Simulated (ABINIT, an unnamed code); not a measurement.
Consider YbP, space group Fm-3m.

The structure is cubic, space group Fm-3m (No. 225). The conventional cell has a = 5.551 Å, b = 5.551 Å, c = 5.551 Å, α = 90.00°, β = 90.00°, γ = 90.00°. Nearest to Yb lie 6 P at 2.78 Å. Nearest to P lie 6 Yb at 2.78 Å. Farther neighbours are not listed.

```xyz
2
Lattice="0.0000 2.7756 2.7756 2.7756 0.0000 2.7756 2.7756 2.7756 0.0000" Properties=species:S:1:pos:R:3 pbc="T T T"
Yb    2.7756    2.7756    2.7756
P     0.0000    0.0000    0.0000
```

Computed with ABINIT 10.8.3: DFT PBE, scalar-relativistic, plane waves, PseudoDojo norm-conserving, 4f in core pseudopotentials. Run with cutoff 19 Ha, 8×8×8 k-mesh, nonlocal form Legendre, Gaussian occupations, smearing width 0.01 Ha, 2×2×2 q-mesh.

Anaddb.

Question: What does the calculation give for the phonon branches?

With 2 atoms in the cell there are 6 branches, three of them acoustic and zero at Γ. The masses differ by a factor of 5.6 (Yb against P): the 3 top branches, three for each P, split off, and on this path no mode lies between 156 and 236 cm⁻¹. The highest branch reaches 317 cm⁻¹ on this path, at L. No branch goes imaginary on this path.

Anaddb. Phonon branches along the path, in cm⁻¹:

```
    point  branch 1  branch 2  branch 3  branch 4  branch 5  branch 6
        Γ         0         0         0       236       236       236
  halfway        74        74       109       251       251       264
        X        83        83       104       247       247       288
  halfway        85        94       105       247       254       288
        U        88       105       114       248       270       287
jump to K        88       105       114       248       270       287
  halfway        81        84       124       242       263       279
        Γ         0         0         0       236       236       236
  halfway        73        73       115       245       245       277
        L        96        96       156       257       257       317
  halfway        93       100       137       252       268       300
        W       102       102       107       252       278       278
  halfway        91        96       105       249       258       287
        X        83        83       104       247       247       288
```

The phonon branches as a text plot (rows in cm⁻¹):

```
    311 |                                      *******
    297 |                                     *       **
    284 |        ****************            *          *********
    271 |       *        **  *** *         **        ***** **
    258 |    *****     **       ****      *   ********** *** **
    245 |  ****   ********************  ******          *   *****
    231 |**                         ******
    218 |
    205 |
    192 |
    178 |
    165 |
    152 |                                      ******
    139 |                    **               *      **
    126 |                  **  **            *         **
    112 |      *****     **      *          *            ***
     99 |    **     ************           *   ******************
     86 |   *    **************** **         **               ***
     73 |      **                *        * *
     59 |  * **                   ***      *
     46 |   *                       *    **
     33 | **                         *  **
     20 | *                          *  *
      7 |*                            **
         Γ           X  U|K            Γ         L        W     X
```

Measured cost of this study's runs, whether or not they are used above (ABINIT, PBE, YbP, 2 atoms, k-mesh 8×8×8, cutoff 19 Ha), on shared hosts:

| run | q-mesh | hardware | wall time |
| --- | --- | --- | --- |
| single point | – | 4 MPI ranks of Arm Neoverse V1 | 8.4 s |
| phonons by linear response | 2×2×2 | 4 MPI ranks of Arm Neoverse V1 | 6 min |
| phonon dispersion | 2×2×2 | 1 thread of Arm Neoverse V1 | 0.52 s |

Each time is that of one step. Some steps read the files of earlier runs, which need not all be listed here.

[Host names and launcher messages were left out of these logs when they were recorded.]

[Logs are printed without paths, hosts, clocks, repeated set-up lines and the standing remarks that a program may print on its own settings, such as how far it seeks lower states.]

[Hosts, paths, dates, database ids (printed as entryN), source tags and the programs' standing remarks are cut or masked in the printed files.]
